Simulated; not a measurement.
# Moving the knobs of a GW run on SnO2 (Pnnm)

A base run on SnO2 (Pnnm), then changed inputs.

Method: G0W0 on LDA, plane waves, PAW; PAW set soft_1.

## Step 1: The structure

Symmetry: Pnnm, No. 58, orthorhombic system. Conventional cell: a = 4.788 Å, b = 4.867 Å, c = 3.241 Å, α = 90.00°, β = 90.00°, γ = 90.00°. Sn has 6 O at 2.09 to 2.10 Å nearest. O has 3 Sn at 2.09 to 2.10 Å nearest. Farther neighbours and most contacts between anions are not listed.

The cell and positions are those that the Materials Project relaxed with its own functionals (PBE, PBE+U or r2SCAN), kept fixed. This is not the form that SnO2 usually takes at ambient conditions.

## Step 2: The base run: 4×4×4 mesh, 277 empty bands, screening to 138 eV, PAW set soft_1 files

Now the one-shot GW correction: screening in the RPA, then the self-energy of the levels asked for. This step takes PAW set soft_1 files.

The input, input.yaml:

```yaml
crystal:
  lattice:
    - [4.788004, 0.0, 0.0]
    - [0.0, 4.866582, 0.0]
    - [0.0, 0.0, 3.240898]
  atoms:
    - { symbol: Sn, position: [0.5, 0.5, 0.5] }
    - { symbol: Sn, position: [0.0, 0.0, 0.0] }
    - { symbol: O, position: [0.291855, 0.321042, 0.0] }
    - { symbol: O, position: [0.791855, 0.178958, 0.5] }
    - { symbol: O, position: [0.208145, 0.821042, 0.5] }
    - { symbol: O, position: [0.708145, 0.678958, 0.0] }
kpoints:
  mp_grid: { grid: [4, 4, 4] }
hamiltonian:
  xc: lda
  pseudopotentials: { kind: paw, paw: { folder: soft_1 }, xc_functional: pbe }
scf:
  occupations: { method: fixed }
gw:
  n_empty_bands: 277
  ecut_chi: 138
  qp_bands: [v2, c2]
  qp_kpoints: band_edges
  screening: { model: contour_deformation }
```

The run is started by

```bash
$ dft run input.yaml --threads 2 --pin off --max-ram 92160MiB --backend cuda --events-out ev --progress --plain --runs-dir out --devices 1 --max-vram 13GiB
```

Numbers of over 12 decimals in the logs are rounded to 6 here.

The program printed:

```text
GPUs: using 1 of 1 available (devices: 1).
Engine: dft, x86_64-unknown-linux-gnu
Pseudopotentials: kind: paw
Pseudopotential: Sn, paw, valence charge 14, recommended cutoff 420 eV (normal), soft_1/Sn.paw
Pseudopotential: O, paw, valence charge 6, recommended cutoff 420 eV (normal), soft_1/O.paw
Functional definition: SPW92
  exchange = slater_x
  correlation = pw_c
device memory: the entry about to start is reckoned to put 1.0 GiB on a device that reports 59.9 GiB free (of which the cap on the GPU budget leaves the run 13.0 GiB)
GPU FFT provider: cuFFT
GPU libraries: cuBLAS 13.8.2, cuFFT 12.4.0, cuSOLVER 12.3.4
Crystal: 6 atoms, lattice volume = 75.517 Å³
Basis set: ecut = 420 eV, 1479 PW (Γ)
Bands: 32, of which v1, the nominal top of the filled ones, is band 26 counted from 1 (25 counted from 0)
Symmetry: 8 space group operations
Space group: Pnnm (ITA 58), of the structure as read, at distance tolerance 4.2e-5 Å
k-points: 27 of 64
Non-local potential: Sn, projectors of the file, l = 0: 2, l = 1: 2, l = 2: 2, l = 3: 1
Non-local potential: O, projectors of the file, l = 0: 2, l = 1: 2, l = 2: 1
PAW form: soft (Blöchl's): semilocal exchange-correlation on the pseudo side does not see the compensation charge
PAW frozen core: Sn, regenerated for the run's functional, and the local potential with it (the file was generated under x = pbe(κ = 0.804, μ = 0.219515), c = pbe(β = 0.066725))
PAW frozen core: O, regenerated for the run's functional, and the local potential with it (the file was generated under x = pbe(κ = 0.804, μ = 0.219515), c = pbe(β = 0.066725))
PAW one-centre angular grid: Sn, 590 points (default); XC on 64 Gauss nodes
PAW one-centre angular grid: O, 110 points (default); XC on 64 Gauss nodes
Initial density: superposition of atomic densities (chi_scale 0.1, normalization cell, long waves kept (reshape's long-wave potential 0.00 eV rms))
Initial wavefunctions: pseudopotential atomic-orbital guess
GPU buffer pool allocated for 31104 grid points (all kernels)
GPU transforms: local potential and band sums: pruned to the plane-wave sphere, on 36×36×24
Functional: x = slater, c = lda
SCF iter   1: F=—  HF=-13980.935276 eV  |F-HF|=—  |Δ(HF+E_count)|=         —  Δρ=6.33e-2  dr2=2.15e0  ethr=3.10e-3  ⟨swp⟩=4.0  Hψ=3345  notcnv=0  defer=106
preconditioner: auto → Resta (q_TF=auto, 2.564 Å⁻¹)  ε∞=3.5  [insulator: Δε(μ)=1.030 eV  Ē_g=19.400 eV  n_scr=18 (ndim 8)  ℏωp=30.8 eV  f_vac=0.000  ε∞_Penn≈3.5]
SCF iter   2: F=—  HF=-13980.461484 eV  |F-HF|=—  |Δ(HF+E_count)|=   4.74e-1  Δρ=3.27e-2  dr2=4.12e-1  ethr=3.10e-3  ⟨swp⟩=2.9  Hψ=1794  notcnv=0  defer=108
SCF iter   3: F=—  HF=-13980.362559 eV  |F-HF|=—  |Δ(HF+E_count)|=   9.89e-2  Δρ=9.58e-3  dr2=6.90e-2  ethr=7.93e-4  ⟨swp⟩=3.0  Hψ=1539  notcnv=0  defer=108
[...]
eigenvalues of the whole cell's RPA ε∞ on this k-mesh (on a slab, of 1 + 4πα/V) = 5.4331, 5.8796, 5.9130; static W/v taken at q = 0 is 0.176331
  bands read: the sum over 303 bands ends inside a degenerate multiplet in 18 slots, whose members it reads at an even weight; the widest, k=2: bands 303 to 304 (counted from 1) at 1/2 each
  gw.qp_kpoints: band_edges: 15 of 27 stored k-points solved, in 1 pass; an edge of the gap read off the rows below is read off those points alone
    valence top: of the k-points left out ik 19 came nearest to being solved in a further pass, in band 26 (counted from 1, as in the quasiparticle table): it holds the edge there only if its correction is more favourable than any solved in that band by at least 0.538 eV; those differ by 0.183 eV
    conduction bottom: of the k-points left out ik 21 came nearest to being solved in a further pass, in band 27 (counted from 1, as in the quasiparticle table): it holds the edge there only if its correction is more favourable than any solved in that band by at least 3.273 eV; those differ by 0.618 eV
  `?` marks the rows in doubt; gw_qp.tsv's column doubts and the gw_qp event give each row's grounds
    ik  band        ε_KS         Σx   Σc(E_QP)       V_xc       Z   E_QP_lin       E_QP  E_QP is
     0    25      7.6681   -26.1364     4.8850   -20.7783  0.7180     7.1848     7.1950  root
     0    26      8.2872   -26.1140     4.7203   -20.9164  0.7262     7.8003     7.8098  root
     0    27      8.9715   -15.6815    -2.6994   -19.1286  0.7898     9.7342     9.7193  root
     0    28     13.8104   -12.5264    -4.8997   -18.6382  0.7558    15.0633    15.0226  root
     1    25      7.6305   -26.3476     5.0254   -20.8098  0.7161     7.1049     7.1181  root
     1    26      7.9049   -26.3026     5.3684   -20.3511  0.7129     7.2993     7.3218  root
     1    27     11.4987   -16.0972    -3.5631   -20.7382  0.7735    12.6314    12.5767  root
     1    28     14.4857   -14.2216    -5.1458   -20.7562  0.7491    15.9559    15.8745  root ?
     2    25      7.2453   -26.0477     5.4618   -19.9593  0.7031     6.5989     6.6188  root
[...]
2    27     13.7399   -14.9277    -4.7823   -21.0754  0.7566    15.1853    15.1053  root ?
     2    28     13.7399   -14.9277    -4.7823   -21.0754  0.7566    15.1853    15.1053  root ?
[...]
4    28     14.2147   -14.6628    -5.0046   -21.0349  0.7432    15.6478    15.5822  root ?
[...]
8    27     13.9390   -14.9890    -4.8225   -21.1768  0.7550    15.3860    15.3044  root ?
     8    28     13.9390   -14.9890    -4.8225   -21.1768  0.7550    15.3860    15.3044  root ?
[...]
10    28     14.1753   -14.6292    -4.9714   -20.9623  0.7499    15.6130    15.5369  root ?
[...]
13    28     13.7632   -14.5191    -4.8057   -20.6428  0.7625    15.1638    15.0811  root ?
[...]
26    25      7.6338   -26.4217     5.4816   -20.3357  0.7103     7.0074     7.0294  root
    26    26      7.6338   -26.4217     5.4816   -20.3357  0.7103     7.0074     7.0294  root
    26    27     12.5276   -13.6050    -4.3644   -19.1494  0.7827    13.7806    13.7076  root
    26    28     12.5276   -13.6050    -4.3644   -19.1494  0.7827    13.7806    13.7076  root
[key lines of the parts left out:]
SCF converged after 7 iterations
Free energy (F): -13980.346462 eV
Fermi energy:    8.287181 eV
```

The job ended after 53 s (1 × NVIDIA H100 80GB HBM3 (shared by 6 runs) with 2 threads of AMD EPYC 7R13 (Zen 3), shared host; peak memory 1.6 GiB).

Reading the cycles: dr2 is the Hartree energy of the density residual (eV), the measure of convergence; HF is the Harris–Foulkes estimate of the energy, which meets the free energy F at convergence.

This step gave:

```
bands summed                                 : 303
RPA ε∞ on this mesh (eigenvalues)            : 5.433, 5.880, 5.913
plane waves in the screening matrix          : 275
q-points in the mesh                         : 64
G0W0 gap on the mesh                         : 1.909 eV
k of the valence top                         : 0, 0, 0
k of the conduction bottom                   : 0, 0, 0
starting gap on the mesh                     : 0.6843 eV
Z at the valence top                         : 0.7262
Z at the conduction bottom                   : 0.7898
least direct G0W0 gap on the computed points : 1.909 eV
```

The gap on the mesh goes from 0.68 eV to 1.91 eV, a correction of +1.23 eV. Between the two edge states, bare exchange in place of the xc potential would open the gap by 8.64 eV, and correlation takes back 7.42 eV.

## Step 3: Variant: fewer bands

input.yaml: that of step 2 with these lines changed.

```diff
@@ -20,4 +20,4 @@
 gw:
-  n_empty_bands: 277
-  ecut_chi: 138
+  n_empty_bands: 57
+  ecut_chi: 100
   qp_bands: [v2, c2]
```

The program printed:

```text
GPUs: using 1 of 1 available (devices: 1).
[...]
GPU FFT provider: cuFFT
GPU libraries: cuBLAS 13.8.2, cuFFT 12.4.0, cuSOLVER 12.3.4
Crystal: 6 atoms, lattice volume = 75.517 Å³
Basis set: ecut = 420 eV, 1479 PW (Γ)
Bands: 32, of which v1, the nominal top of the filled ones, is band 26 counted from 1 (25 counted from 0)
[... 1 set-up line as in the run before ...]
[...]
k-points: 27 of 64
[...]
GPU buffer pool allocated for 31104 grid points (all kernels)
[...]
SCF iter   1: F=—  HF=-13980.935276 eV  |F-HF|=—  |Δ(HF+E_count)|=         —  Δρ=6.33e-2  dr2=2.15e0  ethr=3.10e-3  ⟨swp⟩=4.0  Hψ=3345  notcnv=0  defer=106
[...]
SCF iter   7: F=-13980.346462 eV  HF=-13980.346462 eV  |F-HF|=2.17e-8  |Δ(HF+E_count)|=   4.49e-7  Δρ=9.16e-6  dr2=7.11e-8  ethr=1.92e-10  ⟨swp⟩=8.4  Hψ=3978  notcnv=0
SCF 1 converged in 7 iterations: F = -13980.346462 eV  dr2 = 7.11e-8
[...]
NSCF: frozen V_eff on 27 k-points, pencils in batches of 32, up to order 128
[...]
G₀W₀ screening: q 1/27
[... further progress lines ...]
SCF converged after 7 iterations
Free energy (F): -13980.346462 eV
[...]
Internal energy: -13980.346462 eV  (E = F + TS)
E sigma→0 (E₀):  -13980.346462 eV
Fermi energy:    8.287181 eV
[...]
--- Band table (eV; the first three rows and the last of 27) ---
  k-point 0: bands = [... 22 lower, 7.1423, 7.6623, 7.6681, 8.2872, 8.9715, 13.8104, 14.1556, 14.3077, ... 2 higher]
  k-point 1: bands = [... 22 lower, 5.8229, 7.5598, 7.6305, 7.9049, 11.4987, 14.4857, 16.1613, 16.2707, ... 2 higher]
[...]
0    27      8.9715   -15.6815    -2.2129   -19.1286  0.7925    10.2798    10.2057  root ?
     0    28     13.8104   -12.5264    -4.1116   -18.6382  0.7577    15.6990    15.8106  root ?
     1    25      7.6305   -26.3476     5.4654   -20.8098  0.7184     7.5580     7.5582  root
     1    26      7.9049   -26.3026     5.7925   -20.3511  0.7150     7.7449     7.7459  root
     1    27     11.4987   -16.0972    -2.8175   -20.7382  0.7764    13.2539    13.3223  root ?
     1    28     14.4857   -14.2216    -4.3112   -20.7562  0.7506    16.6516    16.7091  root
     2    25      7.2453   -26.0477     5.8753   -19.9593  0.7051     7.0297     7.0322  root
     2    26      7.2453   -26.0477     5.8753   -19.9593  0.7051     7.0297     7.0322  root
     2    27     13.7399   -14.9277    -3.9309   -21.0754  0.7590    15.8900    15.9567  root
[...]
3    27     10.3179   -16.2701    -2.4050   -20.0583  0.7833    11.8072    11.7010  root ?
[...]
9    27     10.2310   -16.1748    -2.4230   -19.9881  0.7835    11.7213    11.6213  root ?
[...]
10    27     11.9506   -15.6652    -3.0783   -20.6385  0.7694    13.7548    13.8456  root ?
[...]
12    27     11.0298   -16.0402    -2.6725   -20.3387  0.8007    12.6985    12.6557  root ?
[...]
18    27     12.0051   -15.1008    -3.1509   -20.0783  0.7747    13.7561    13.8316  root ?
    18    28     12.0051   -15.1008    -3.1509   -20.0783  0.7747    13.7561    13.8316  root ?
[...]
26    25      7.6338   -26.4217     5.9031   -20.3357  0.7124     7.4495     7.4509  root
    26    26      7.6338   -26.4217     5.9031   -20.3357  0.7124     7.4495     7.4509  root
    26    27     12.5276   -13.6050    -3.5395   -19.1494  0.7852    14.4509    14.5325  root
    26    28     12.5276   -13.6050    -3.5395   -19.1494  0.7852    14.4509    14.5325  root
```

Run time: 15 s. Hardware: 1 × NVIDIA H100 80GB HBM3 (shared by 6 runs) with 2 threads; peak memory 1.2 GiB.

Against the base:

```tsv
setting	base	variant
empty bands	277	57
screening cutoff (eV)	138	100
```

```tsv
quantity	variant	base
starting gap on the mesh	0.684	0.684
G0W0 gap on the mesh	1.932	1.909
least direct G0W0 gap on the computed points	1.932	1.909
Z at the valence top	0.728	0.726
Z at the conduction bottom	0.793	0.790
```

## Step 4: Variant: no symmetry

input.yaml: that of step 3 with these lines changed.

```diff
@@ -12,2 +12,3 @@
     - { symbol: O, position: [0.708145, 0.678958, 0.0] }
+  symmetry: { detect: false }
 kpoints:
@@ -20,4 +21,4 @@
 gw:
-  n_empty_bands: 57
-  ecut_chi: 100
+  n_empty_bands: 79
+  ecut_chi: 60
   qp_bands: [v2, c2]
```

The program printed:

```text
GPUs: using 1 of 1 available (devices: 1).
[...]
GPU FFT provider: cuFFT
GPU libraries: cuBLAS 13.8.2, cuFFT 12.4.0, cuSOLVER 12.3.4
Crystal: 6 atoms, lattice volume = 75.517 Å³
Basis set: ecut = 420 eV, 1479 PW (Γ)
Bands: 32, of which v1, the nominal top of the filled ones, is band 26 counted from 1 (25 counted from 0)
Symmetry: 1 space group operations
k-points: 36 of 64 (time reversal used)
[...]
GPU buffer pool allocated for 31104 grid points (all kernels)
[...]
SCF iter   1: F=—  HF=-13980.935076 eV  |F-HF|=—  |Δ(HF+E_count)|=         —  Δρ=6.33e-2  dr2=2.15e0  ethr=3.10e-3  ⟨swp⟩=4.0  Hψ=4458  notcnv=0  defer=142
[...]
SCF iter   9: F=-13980.346462 eV  HF=-13980.346462 eV  |F-HF|=1.27e-9  |Δ(HF+E_count)|=   5.46e-8  Δρ=2.08e-6  dr2=2.75e-9  ethr=1.92e-10  ⟨swp⟩=1.3  Hψ=3076  notcnv=0
SCF 1 converged in 9 iterations: F = -13980.346462 eV  dr2 = 2.75e-9
[...]
NSCF: frozen V_eff on 36 k-points
G₀W₀ screening: q 1/36
[... further progress lines ...]
SCF converged after 9 iterations
Free energy (F): -13980.346462 eV
[...]
Internal energy: -13980.346462 eV  (E = F + TS)
E sigma→0 (E₀):  -13980.346462 eV
Fermi energy:    8.287216 eV
[...]
--- Band table (eV; the first three rows and the last of 36) ---
  k-point 0: bands = [... 22 lower, 7.1424, 7.6623, 7.6681, 8.2872, 8.9715, 13.8105, 14.1556, 14.3078, ... 2 higher]
  k-point 1: bands = [... 22 lower, 5.8229, 7.5598, 7.6305, 7.9049, 11.4988, 14.4858, 16.1613, 16.2707, ... 2 higher]
[...]
1    26      7.9049   -26.3026     5.6549   -20.3511  0.7189     7.6042     7.6084  root
     1    27     11.4988   -16.0972    -3.1360   -20.7382  0.7817    13.0777    13.0038  root ?
     1    28     14.4858   -14.2216    -4.4410   -20.7562  0.7554    16.5208    16.5794  root
     2    25      7.2453   -26.0477     5.7314   -19.9593  0.7089     6.8802     6.8884  root
     2    26      7.2453   -26.0477     5.7314   -19.9593  0.7089     6.8802     6.8884  root
[...]
3    27     10.3179   -16.2701    -2.5755   -20.0583  0.7885    11.6013    11.5306  root ?
     3    28     13.4005   -13.4795    -4.0620   -19.2661  0.7702    15.0963    15.1251  root ?
[...]
4    27     11.9535   -15.6246    -3.3609   -20.6052  0.7782    13.5864    13.5732  root ?
[...]
6    27     11.9535   -15.6246    -3.3609   -20.6052  0.7782    13.5864    13.5732  root ?
[...]
7    27     12.1652   -15.2445    -3.4808   -20.2460  0.7784    13.7510    13.6860  root ?
     7    28     12.1652   -15.2445    -3.4808   -20.2460  0.7784    13.7510    13.6860  root ?
[...]
26    27     12.0051   -15.1008    -3.4833   -20.0783  0.7793    13.5751    13.4993  root ?
    26    28     12.0051   -15.1008    -3.4833   -20.0783  0.7793    13.5751    13.4993  root ?
[...]
32    27     12.9244   -14.8363    -3.7811   -20.4791  0.7922    14.7679    14.7860  root
    32    28     12.9244   -14.8363    -3.7811   -20.4791  0.7922    14.7679    14.7860  root
    35    25      7.6338   -26.4217     5.7562   -20.3357  0.7162     7.2992     7.3040  root
    35    26      7.6338   -26.4217     5.7562   -20.3357  0.7162     7.2992     7.3040  root
    35    27     12.5276   -13.6050    -3.7584   -19.1494  0.7889    14.2729    14.3137  root ?
    35    28     12.5276   -13.6050    -3.7584   -19.1494  0.7889    14.2729    14.3137  root ?
```

The job ended after 25 s (1 × NVIDIA H100 80GB HBM3 (shared by 6 runs) with 2 threads; peak memory 1.1 GiB; 33 s of CPU time).

The G0W0 gap on the mesh is 1.866 eV.

Against the base:

```tsv
setting	base	variant
empty bands	277	79
screening cutoff (eV)	138	60
symmetry detection	-	false
```

```tsv
quantity	variant	base
starting gap on the mesh	0.684	0.684
G0W0 gap on the mesh	1.866	1.909
least direct G0W0 gap on the computed points	1.866	1.909
Z at the valence top	0.732	0.726
Z at the conduction bottom	0.799	0.790
```

## Step 5: Summary of results

* base: 1.91 eV, 53 s
* fewer bands: 1.93 eV, 15 s
* no symmetry: 1.87 eV, 25 s

Fewer bands: the gap moves by +0.02 eV and the time by a factor of 0.29; such settings are too crude to quote. The variant differs from the base in empty bands and screening cutoff together, so the change can't be laid to one of them. No symmetry: the gap moves by −0.04 eV and the time by a factor of 0.46. The variant differs from the base in empty bands, screening cutoff and symmetry detection together, so the change can't be laid to one of them. Symmetry itself changes the cost, not the physics. All runs here use a coarse mesh and modest cutoffs; they test settings and are not final values. The 4×4×4 mesh is coarse for this cell (its supercell is 13 Å along the shortest edge). The RPA ε∞ on it, from the LDA start, is 5.43, 5.88 and 5.91; such meshes misread the long-range screening, most where the gap is narrow. The many-body steps are scalar-relativistic: spin-orbit coupling is not in them.

[Paths, hosts, dates, memory and timing lines, banners, echoed tables and standing remarks are left out of the program output.]

[Logs are printed without paths, hosts, clocks, repeated set-up lines and the standing remarks that a program may print on its own settings, such as how far it seeks lower states.]

[Runs of the session that timed out or met a known fault of the program may be left out.]

[Cells called generated may have been cut or substituted from an entry of the Crystallography Open Database or the Materials Project.]

[Hosts, paths, dates, database ids (printed as entryN), source tags and the programs' standing remarks are cut or masked in the printed files.]
